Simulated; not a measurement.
## Polarisability and absorbance of two-dimensional SrSn2N2 (model structure)

Wanted: the polarisability per area and the absorbance of a SrSn2N2 (model structure) sheet. The cell was made here by substitution or stacking, whether or not such a phase is known.

Method: DFT, PBE, plane-wave PAW, default files, scalar-relativistic, independent-particle optical response without local fields.

## 1. The structure

The cell holds 5 atoms: 2 Sn, 1 Sr and 2 N. Its edges and angles: a = 3.511 Å, b = 3.511 Å, c = 35.182 Å, α = 90.0°, β = 90.0°, γ = 120.0°. All Pb replaced by Sn in a single layer of SrPb2N2. Vacuum lies along c. The height across the vacuum is the one that the program set for its solve, not the one typed.

## 2. Relaxation

Spectra hang on bond lengths, so the cell is first brought to its minimum.

This step: DFT, PBE, plane-wave PAW, default files, scalar-relativistic, relaxation.

File input.yaml:

```yaml
crystal:
  lattice:
    - [3.51066548, 0.0, 0.0]
    - [-1.75533275, 3.04032549, 0.0]
    - [0.0, 0.0, 21.80736046]
  atoms:
    - { symbol: Sn, position: [0.0, 0.0, 0.36951588] }
    - { symbol: Sn, position: [0.33333333, 0.66666667, 0.63048412] }
    - { symbol: Sr, position: [0.66666667, 0.33333333, 0.5] }
    - { symbol: "N", position: [0.0, 0.0, 0.57345175] }
    - { symbol: "N", position: [0.33333333, 0.66666667, 0.42654825] }
  periodic: [true, true, false]
kpoints:
  mp_grid: { grid: [9, 9, 1] }
scf:
  occupations: { method: fermi_dirac, width: 0.05 }
hamiltonian:
  xc: pbe
  pseudopotentials: { kind: paw }
output:
  forces: true
  stress: true
relax:
  f_tol: 0.02
  max_steps: 50
  cell: {}
```

Run with:

```bash
$ dft run input.yaml --threads 4 --pin off --max-ram 8192MiB --backend cpu --events-out ev --progress --plain --runs-dir out
```

Numbers of over 12 decimals in the logs are rounded to 6 here.

The program printed:

```text
Warning: crystal.periodic: the lattice vector that does not repeat stood 0.000° off the slab's normal, 21.807 Å along it as the deck builds it. The run solves the slab on a vector along the normal, 35.182 Å long, with every atom where it was (on the deck's vector they left 16.12 Å outside them, and the widest stretch free of ions among them is 1.60 Å). A fractional position that the run reports is one of the run's ce [...]
crystal.periodic: the lattice vector that does not repeat stood 0.000° off the slab's normal, 21.807 Å along it as the deck builds it. The run solves the slab on a vector along the normal, 35.182 Å long, with every atom where it was (on the deck's vector they left 16.12 Å outside them, and the widest stretch free of ions among them is 1.60 Å). A fractional position that the run reports is one of the run's cell, which [...]
Engine: dft, aarch64-unknown-linux-gnu
Pseudopotentials: kind: paw
Pseudopotential: Sn, paw, valence charge 14, recommended cutoff 420 eV (normal), Sn.paw
Pseudopotential: Sr, paw, valence charge 10, recommended cutoff 420 eV (normal), Sr.paw
Pseudopotential: N, paw, valence charge 5, recommended cutoff 420 eV (normal), N.paw
Functional definition: PBE
  parameter kappa = 0.804
  parameter beta = 0.066725
  exchange = pbe_x(kappa = kappa, mu = beta*pi^2/3)
  correlation = pbe_c(beta = beta)
Crystal: 5 atoms, lattice volume = 375.518 Å³
Basis set: ecut = 420 eV, 7335 PW (Γ), exchange–correlation on 48×48×480 points (8 copies of the dense FFT grid, shifted against one another)
Bands: 29, of which v1, the nominal top of the filled ones, is band 24 counted from 1 (23 counted from 0)
Symmetry: 12 space group operations
Space group: P-3m1 (ITA 164), of the structure as read, at distance tolerance 7.2e-5 Å
k-points: 12 of 81
Non-local potential: Sn, projectors of the file, l = 0: 2, l = 1: 2, l = 2: 2, l = 3: 2
Non-local potential: Sr, projectors of the file, l = 0: 3, l = 1: 2, l = 2: 2
Non-local potential: N, projectors of the file, l = 0: 2, l = 1: 2, l = 2: 1
PAW form: soft (Blöchl's): semilocal exchange-correlation on the pseudo side does not see the compensation charge
PAW one-centre angular grid: Sn, 590 points (default); XC on 64 Gauss nodes
PAW one-centre angular grid: Sr, 110 points (default); XC on 64 Gauss nodes
PAW one-centre angular grid: N, 110 points (default); XC on 64 Gauss nodes
Initial density: superposition of atomic densities (neutral atoms: chi_scale 0, normalization atom), corrected by the library's trained network
Initial wavefunctions: pseudopotential atomic-orbital guess
Functional: x = pbe(κ = 0.804, μ = 0.219515), c = pbe(β = 0.066725)
SCF iter   1: F=—  HF=-16361.476963 eV  |F-HF|=—  |Δ(HF+E_count)|=         —  Δρ=1.60e-3  dr2=3.03e-2  ethr=1.77e-3  ⟨swp⟩=17.0  Hψ=2946  notcnv=0
preconditioner: auto → Resta (q_TF=auto, 1.936 Å⁻¹)  ε∞=1.6  [insulator: Δε(μ)=1.731 eV  Ē_g=16.689 eV  σ=0.050 eV  W_gap=1.00  n_scr=20 (ndim 8)  ℏωp=13.0 eV  f_vac=0.714  D(μ)=0.00/eV (n_scr^D=0)  ε∞_Penn≈1.6  vacuum switching on, ρ_ref=2.0e-2 e/Å³]
SCF iter   2: F=—  HF=-16361.472673 eV  |F-HF|=—  |Δ(HF+E_count)|=   4.29e-3  Δρ=1.19e-3  dr2=1.53e-2  ethr=6.30e-5  ⟨swp⟩=4.3  Hψ=849  notcnv=0  defer=9
SCF iter   3: F=—  HF=-16361.471744 eV  |F-HF|=—  |Δ(HF+E_count)|=   9.30e-4  Δρ=8.80e-4  dr2=6.89e-3  ethr=3.19e-5  ⟨swp⟩=2.8  Hψ=586  notcnv=0  defer=9
SCF iter   4: F=—  HF=-16361.471120 eV  |F-HF|=—  |Δ(HF+E_count)|=   6.23e-4  Δρ=3.71e-4  dr2=1.03e-3  ethr=1.44e-5  ⟨swp⟩=2.1  Hψ=389  notcnv=0  defer=9
SCF iter   5: F=—  HF=-16361.471184 eV  |F-HF|=—  |Δ(HF+E_count)|=   6.35e-5  Δρ=9.06e-5  dr2=2.70e-5  ethr=2.15e-6  ⟨swp⟩=3.5  Hψ=611  notcnv=0  defer=9
SCF iter   6: F=—  HF=-16361.471278 eV  |F-HF|=—  |Δ(HF+E_count)|=   9.42e-5  Δρ=2.67e-5  dr2=4.55e-6  ethr=5.63e-8  ⟨swp⟩=2.6  Hψ=737  notcnv=0  defer=9
SCF iter   7: F=—  HF=-16361.471280 eV  |F-HF|=—  |Δ(HF+E_count)|=   1.55e-6  Δρ=6.03e-6  dr2=1.17e-7  ethr=9.48e-9  ⟨swp⟩=3.7  Hψ=739  notcnv=0  defer=9
SCF iter   8: F=-16361.471280 eV  HF=-16361.471280 eV  |F-HF|=4.44e-10  |Δ(HF+E_count)|=   7.72e-8  Δρ=1.26e-6  dr2=5.27e-9  ethr=2.08e-10  ⟨swp⟩=7.3  Hψ=1842  notcnv=0
SCF 1 converged in 8 iterations: F = -16361.471280 eV  dr2 = 5.27e-9
  greatest PAW one-centre occupation: 0.992 electrons in one spin orbital (limit 2), on the Sn atom at site 1 (counted from 0), in its partial waves of l = 2
relax step   1: F+E_penalty+E_count = -16361.47127985 eV  Δ(F+E_penalty+E_count) = +0.000e0 eV  max|allowed force component| = 4.135e-1 eV/Å  Δτ_max = 0.0000 Å  P = -1.018 N/m  Ω = 375.518 Å³  fix = [c, alpha, beta]  reactions: c +0.000 N/m  (8 SCF iters, dr2 threshold 1.00e-7 eV, accepted)
Crystal: 5 atoms, lattice volume = 366.001 Å³
Basis set: ecut = 420 eV, 7107 PW (Γ), exchange–correlation on 48×48×480 points (8 copies of the dense FFT grid, shifted against one another)
Initial density: handed on by an earlier stage of this run
Initial wavefunctions: those handed on with the density
iter 1 solved again at ethr=1.20e-3 eV; its pass at ethr=3.10e-3 eV (dr2=5.75e-1 eV) is discarded
SCF iter   1: F=—  HF=-16361.584791 eV  |F-HF|=—  |Δ(HF+E_count)|=         —  Δρ=9.22e-3  dr2=5.76e-1  ethr=1.20e-3  ⟨swp⟩=1.4  Hψ=2911  notcnv=0
preconditioner: auto → Resta (q_TF=auto, 1.945 Å⁻¹)  ε∞=1.6  [insulator: Δε(μ)=1.859 eV  Ē_g=16.636 eV  σ=0.050 eV  W_gap=1.00  n_scr=20 (ndim 8)  ℏωp=13.2 eV  f_vac=0.701  D(μ)=0.00/eV (n_scr^D=0)  ε∞_Penn≈1.6  vacuum switching on, ρ_ref=2.0e-2 e/Å³]
SCF iter   2: F=—  HF=-16361.459372 eV  |F-HF|=—  |Δ(HF+E_count)|=   1.25e-1  Δρ=4.68e-3  dr2=9.95e-2  ethr=1.20e-3  ⟨swp⟩=4.7  Hψ=726  notcnv=0  defer=1
SCF iter   3: F=—  HF=-16361.440887 eV  |F-HF|=—  |Δ(HF+E_count)|=   1.85e-2  Δρ=2.52e-3  dr2=1.72e-2  ethr=2.07e-4  ⟨swp⟩=4.2  Hψ=697  notcnv=0  defer=3
SCF iter   4: F=—  HF=-16361.444207 eV  |F-HF|=—  |Δ(HF+E_count)|=   3.32e-3  Δρ=1.80e-3  dr2=3.30e-2  ethr=3.59e-5  ⟨swp⟩=3.0  Hψ=652  notcnv=0  defer=6
SCF iter   5: F=—  HF=-16361.439795 eV  |F-HF|=—  |Δ(HF+E_count)|=   4.41e-3  Δρ=4.61e-4  dr2=4.02e-4  ethr=3.59e-5  ⟨swp⟩=2.6  Hψ=524  notcnv=0  defer=6
SCF iter   6: F=—  HF=-16361.439986 eV  |F-HF|=—  |Δ(HF+E_count)|=   1.91e-4  Δρ=1.06e-4  dr2=3.81e-5  ethr=8.38e-7  ⟨swp⟩=3.5  Hψ=790  notcnv=0  defer=4
SCF iter   7: F=—  HF=-16361.439986 eV  |F-HF|=—  |Δ(HF+E_count)|=   4.26e-7  Δρ=3.70e-5  dr2=4.58e-6  ethr=7.95e-8  ⟨swp⟩=3.2  Hψ=724  notcnv=0  defer=4
SCF iter   8: F=-16361.439985 eV  HF=-16361.439986 eV  |F-HF|=1.15e-7  |Δ(HF+E_count)|=   4.49e-7  Δρ=8.46e-6  dr2=2.47e-7  ethr=1.04e-9  ⟨swp⟩=6.1  Hψ=2170  notcnv=0
[...]
SCF iter   2: F=—  HF=-16361.516052 eV  |F-HF|=—  |Δ(HF+E_count)|=   3.06e-2  Δρ=2.37e-3  dr2=2.83e-2  ethr=2.62e-4  ⟨swp⟩=4.1  Hψ=622  notcnv=0
SCF iter   3: F=—  HF=-16361.514763 eV  |F-HF|=—  |Δ(HF+E_count)|=   1.29e-3  Δρ=1.79e-3  dr2=2.96e-2  ethr=5.89e-5  ⟨swp⟩=4.1  Hψ=870  notcnv=0
SCF iter   4: F=—  HF=-16361.511322 eV  |F-HF|=—  |Δ(HF+E_count)|=   3.44e-3  Δρ=8.83e-4  dr2=3.62e-3  ethr=5.89e-5  ⟨swp⟩=2.7  Hψ=525  notcnv=0
SCF iter   5: F=—  HF=-16361.510864 eV  |F-HF|=—  |Δ(HF+E_count)|=   4.59e-4  Δρ=2.86e-4  dr2=1.62e-4  ethr=7.54e-6  ⟨swp⟩=2.9  Hψ=578  notcnv=0
SCF iter   6: F=—  HF=-16361.510887 eV  |F-HF|=—  |Δ(HF+E_count)|=   2.34e-5  Δρ=6.72e-5  dr2=1.21e-5  ethr=3.38e-7  ⟨swp⟩=3.2  Hψ=676  notcnv=0
SCF iter   7: F=—  HF=-16361.510872 eV  |F-HF|=—  |Δ(HF+E_count)|=   1.48e-5  Δρ=1.31e-5  dr2=5.39e-7  ethr=2.52e-8  ⟨swp⟩=3.1  Hψ=768  notcnv=0
SCF iter   8: F=—  HF=-16361.510935 eV  |F-HF|=—  |Δ(HF+E_count)|=   6.24e-5  Δρ=5.45e-6  dr2=1.63e-7  ethr=1.12e-9  ⟨swp⟩=3.2  Hψ=828  notcnv=0
SCF iter   9: F=—  HF=-16361.510935 eV  |F-HF|=—  |Δ(HF+E_count)|=   4.46e-8  Δρ=1.56e-6  dr2=1.61e-8  ethr=3.40e-10  ⟨swp⟩=2.8  Hψ=693  notcnv=0
SCF iter  10: F=—  HF=-16361.510935 eV  |F-HF|=—  |Δ(HF+E_count)|=   3.81e-9  Δρ=3.70e-7  dr2=6.60e-10  ethr=3.35e-11  ⟨swp⟩=3.2  Hψ=785  notcnv=0
SCF iter  11: F=-16361.510935 eV  HF=-16361.510935 eV  |F-HF|=4.91e-11  |Δ(HF+E_count)|=  6.91e-11  Δρ=3.85e-8  dr2=7.69e-12  ethr=1.00e-12  ⟨swp⟩=10.2  Hψ=3103  notcnv=0
SCF 3 converged in 11 iterations: F = -16361.510935 eV  dr2 = 7.69e-12
relax step   3: F+E_penalty+E_count = -16361.51093476 eV  Δ(F+E_penalty+E_count) = -3.965e-2 eV  max|allowed force component| = 2.971e-1 eV/Å  Δτ_max = 0.0953 Å  P = +0.394 N/m  Ω = 366.855 Å³  energy of the carried Pulay correction = +3.027e-3 eV  fix = [c, alpha, beta]  reactions: c +0.000 N/m  (11 SCF iters, accepted)
[...]
relax step   4: F+E_penalty+E_count = -16361.51869239 eV  Δ(F+E_penalty+E_count) = -7.758e-3 eV  max|allowed force component| = 5.436e-2 eV/Å  Δτ_max = 0.0217 Å  P = -0.203 N/m  Ω = 367.842 Å³  energy of the carried Pulay correction = +2.678e-3 eV  fix = [c, alpha, beta]  reactions: c -0.000 N/m  (6 SCF iters, dr2 threshold 5.00e-7 eV, accepted)
[...]
relax step   5: F+E_penalty+E_count = -16361.51935857 eV  Δ(F+E_penalty+E_count) = -6.662e-4 eV  max|allowed force component| = 1.173e-3 eV/Å  Δτ_max = 0.0054 Å  P = +0.079 N/m  Ω = 366.951 Å³  energy of the carried Pulay correction = +2.993e-3 eV  fix = [c, alpha, beta]  reactions: c +0.000 N/m  (6 SCF iters, dr2 threshold 1.85e-7 eV, accepted)
[...]
relax step   6: F+E_penalty+E_count = -16361.51926233 eV  Δ(F+E_penalty+E_count) = +9.624e-5 eV  max|allowed force component| = 1.172e-3 eV/Å  Δτ_max = 0.0008 Å  P = +0.004 N/m  Ω = 367.300 Å³  energy of the carried Pulay correction = +2.869e-3 eV  fix = [c, alpha, beta]  reactions: c +0.000 N/m  (6 SCF iters, dr2 threshold 6.39e-9 eV, accepted)
Initial wavefunctions: pseudopotential atomic-orbital guess (no wavefunctions were taken with the density)
iter 1 solved again at ethr=7.41e-6 eV; its pass at ethr=3.10e-3 eV (dr2=3.55e-3 eV) is discarded
SCF iter   1: F=—  HF=-16361.516656 eV  |F-HF|=—  |Δ(HF+E_count)|=         —  Δρ=3.61e-5  dr2=6.76e-7  ethr=7.41e-6  ⟨swp⟩=4.4  Hψ=4099  notcnv=0
eigensolver tolerance schedule: the retry pair's looser diagonalisation over-reported the residual by 5256.09 of it (diagonalisation noise at an unbounded share of the residual, at the tolerance the schedule requests for it); recorded, not acted on — ethr = c·dr2/N_el stays at c = 1.0e-1
preconditioner: auto → Resta (q_TF=auto, 1.944 Å⁻¹)  ε∞=1.6  [insulator: Δε(μ)=1.897 eV  Ē_g=16.740 eV  σ=0.050 eV  W_gap=1.00  n_scr=20 (ndim 8)  ℏωp=13.1 eV  f_vac=0.709  D(μ)=0.00/eV (n_scr^D=0)  ε∞_Penn≈1.6  vacuum switching on, ρ_ref=2.0e-2 e/Å³]
SCF iter   2: F=—  HF=-16361.516703 eV  |F-HF|=—  |Δ(HF+E_count)|=   4.76e-5  Δρ=1.91e-5  dr2=5.03e-7  ethr=1.41e-9  ⟨swp⟩=6.0  Hψ=1489  notcnv=0
SCF iter   3: F=—  HF=-16361.516704 eV  |F-HF|=—  |Δ(HF+E_count)|=   6.36e-7  Δρ=8.47e-6  dr2=5.21e-7  ethr=1.05e-9  ⟨swp⟩=3.6  Hψ=761  notcnv=0
SCF iter   4: F=—  HF=-16361.516704 eV  |F-HF|=—  |Δ(HF+E_count)|=   1.04e-7  Δρ=5.65e-6  dr2=1.46e-7  ethr=1.05e-9  ⟨swp⟩=3.2  Hψ=671  notcnv=0
SCF iter   5: F=—  HF=-16361.516704 eV  |F-HF|=—  |Δ(HF+E_count)|=   2.64e-8  Δρ=1.56e-6  dr2=6.03e-9  ethr=3.04e-10  ⟨swp⟩=3.0  Hψ=562  notcnv=0
SCF iter   6: F=—  HF=-16361.516704 eV  |F-HF|=—  |Δ(HF+E_count)|=   3.75e-9  Δρ=7.57e-7  dr2=1.40e-9  ethr=1.26e-11  ⟨swp⟩=3.5  Hψ=782  notcnv=0
SCF iter   7: F=-16361.516704 eV  HF=-16361.516704 eV  |F-HF|=4.37e-11  |Δ(HF+E_count)|=  9.82e-11  Δρ=1.09e-7  dr2=1.75e-11  ethr=1.00e-12  ⟨swp⟩=11.0  Hψ=3367  notcnv=0
SCF 7 converged in 7 iterations: F = -16361.516704 eV  dr2 = 1.75e-11
relax step   7: F+E_penalty+E_count = -16361.51670394 eV  Δ(F+E_penalty+E_count) = +2.558e-3 eV  max|allowed force component| = 5.313e-4 eV/Å  Δτ_max = 0.0000 Å  P = -0.032 N/m  Ω = 367.300 Å³  fix = [c, alpha, beta]  reactions: c -0.000 N/m  stress off target by 3.19e-2 N/m on what of the cell is left free  SCF on the basis re-selected at this cell (its energy is not comparable with the rows above)  (7 SCF iters)
basis re-selected at this cell: Δ(F+E_penalty+E_count) = +2.558e-3 eV, ΔP = -0.036 N/m vs the last step (what re-selecting the basis moved, of the pressure what is left beyond the Pulay correction that the steps carried, after the strain that the cell walked since its last selection, with what the two solves' SCF thresholds leave and, on support functions, any second-order correction that the steps lacked; it is no m [...]
SCF converged after 7 iterations
Free energy (F): -16361.516704 eV
Harris-Foulkes:  -16361.516704 eV  (|F-HF|=4.37e-11)
Internal energy: -16361.516704 eV  (E = F + TS)
E sigma→0 (E₀):  -16361.516704 eV
Fermi energy:    -4.520289 eV
--- Per-component energies (eV) ---
  E_band       = -922.289972
  E_kinetic    = 875.745437
  E_local      = -122940.664807  (includes V_loc(G=0)·N_el)
  E_nonlocal   = 228.960613
  E_hartree    = 61103.250527
  E_xc         = -1059.645507
  E_vxc        = -507.914455  (∫ρ·V_xc dr)
  E_paw        = -11218.779244  (= ΣΔE_a)
  E_vpaw       = -784.917982  (= ΣTr[D̂ρ^β])
  E_aug_tail   = 0.000178  (compensation charges beyond the density's cutoff)
  E_ewald      = 56649.616099
  E_smearing   = -0.000000  (= −TS)
  E_closure    = -0.000000  (closes the sum)
  Σ components = -16361.516704   (vs F -16361.516704, Δ=0.00e0)
--- Forces (eV/Å), atoms counted from 1 ---
  atom   1  Sn     0.00000000     0.00000000     0.00039134
  atom   2  Sn    -0.00000000     0.00000000    -0.00039134
  atom   3  Sr    -0.00000000    -0.00000000     0.00000000
  atom   4  N      0.00000000     0.00000000     0.00053125
  atom   5  N     -0.00000000     0.00000000    -0.00053125
  max |Σ_I F_I| component: 2.31e-17 eV/Å
--- 2D stress c σ (N/m, compression-positive) ---
       -0.031938      -0.000000       0.000000
       -0.000000      -0.031938       0.000000
        0.000000       0.000000      -0.000000
  P = ½ c Tr σ = -0.0319 N/m
--- Relaxed structure (6 steps of the walk, 5 accepted, 1 SCFs on fresh bases) ---
  F+E_penalty+E_count = -16361.51670394 eV   max|allowed force component| = 5.313e-4 eV/Å   (the final SCF, on the basis selected at the relaxed cell)
  cell:  # Å, volume = 367.2998 Å³
    - [3.472038, 5.709976989268199e-9, 0]
    - [-1.736019, 3.006873, 0]
    - [0, 0, 35.182057]
  atoms:
    - { symbol: Sn, position: [2.2204460616580223e-17, 2.3684757708398865e-17, 0.226965] }
    - { symbol: Sn, position: [0.333333, 0.666667, 0.392878] }
    - { symbol: Sr, position: [0.666667, 0.333333, 0.309922] }
    - { symbol: N, position: [2.2204460616580223e-17, 2.3684757708398865e-17, 0.357791] }
    - { symbol: N, position: [0.333333, 0.666667, 0.262052] }
```

Elapsed: 15 s, on 4 threads of Arm Neoverse V2, shared host; peak memory 0.72 GiB; 55 s of CPU time.

With the open boundary the program solves in a cell lengthened to 35.2 Å along the normal; volumes below are of that cell.

Relaxation path:

```
step  energy less that of the first step (eV)  largest force component (eV/Å)  volume (Å³)
   1                                   0.0000                          0.4135       375.52
   2                                   0.0313                          0.5737       366.00
   3                                  -0.0397                          0.2971       366.85
   4                                  -0.0474                          0.0544       367.84
   5                                  -0.0481                          0.0012       366.95
   6                                  -0.0480                          0.0012       367.30
  7*                                  -0.0454                          0.0005       367.30
```

Relaxation steps marked * repeat the geometry before them on a plane-wave basis chosen anew for their cell, so energy and pressure can jump there. Relaxation step 2 was tried and not accepted.

Forces are held to the 12 operations that the run works with; a distortion that breaks them can't arise in this run.

| cell as run | before | after | change |
| --- | --- | --- | --- |
| a (Å) | 3.511 | 3.472 | -1.1 % |
| b (Å) | 3.511 | 3.472 | -1.1 % |

The atoms that moved most (Å, along periodic axes as changes of fractional coordinates times the final cell, across vacuum about the mean position):

| atom | dx | dy | dz | length |
| --- | --- | --- | --- | --- |
| N4 | 0.000 | 0.000 | 0.082 | 0.082 |
| N5 | 0.000 | 0.000 | -0.082 | 0.082 |
| Sn1 | 0.000 | 0.000 | -0.073 | 0.073 |
| Sn2 | 0.000 | 0.000 | 0.073 | 0.073 |

Final coordinates:

```cif
data_structure
_symmetry_space_group_name_H-M 'P 1'
_symmetry_Int_Tables_number 1
_cell_length_a 3.4720
_cell_length_b 3.4720
_cell_length_c 35.1821
_cell_angle_alpha 90.000
_cell_angle_beta 90.000
_cell_angle_gamma 120.000
_cell_volume 367.30
loop_
_atom_site_label
_atom_site_type_symbol
_atom_site_fract_x
_atom_site_fract_y
_atom_site_fract_z
_atom_site_occupancy
Sn1 Sn 0.00000 0.00000 0.22697 1
Sn2 Sn 0.33333 0.66667 0.39288 1
Sr3 Sr 0.66667 0.33333 0.30992 1
N4 N 0.00000 0.00000 0.35779 1
N5 N 0.33333 0.66667 0.26205 1
```

The relaxation ends with a largest force component of 5.3e-4 eV/Å.

(Continued in part 2 of 2.)

[Logs are printed without paths, hosts, clocks, repeated set-up lines and the standing remarks that a program may print on its own settings, such as how far it seeks lower states.]

[Hosts, paths, dates, database ids (printed as entryN), source tags and the programs' standing remarks are cut or masked in the printed files.]
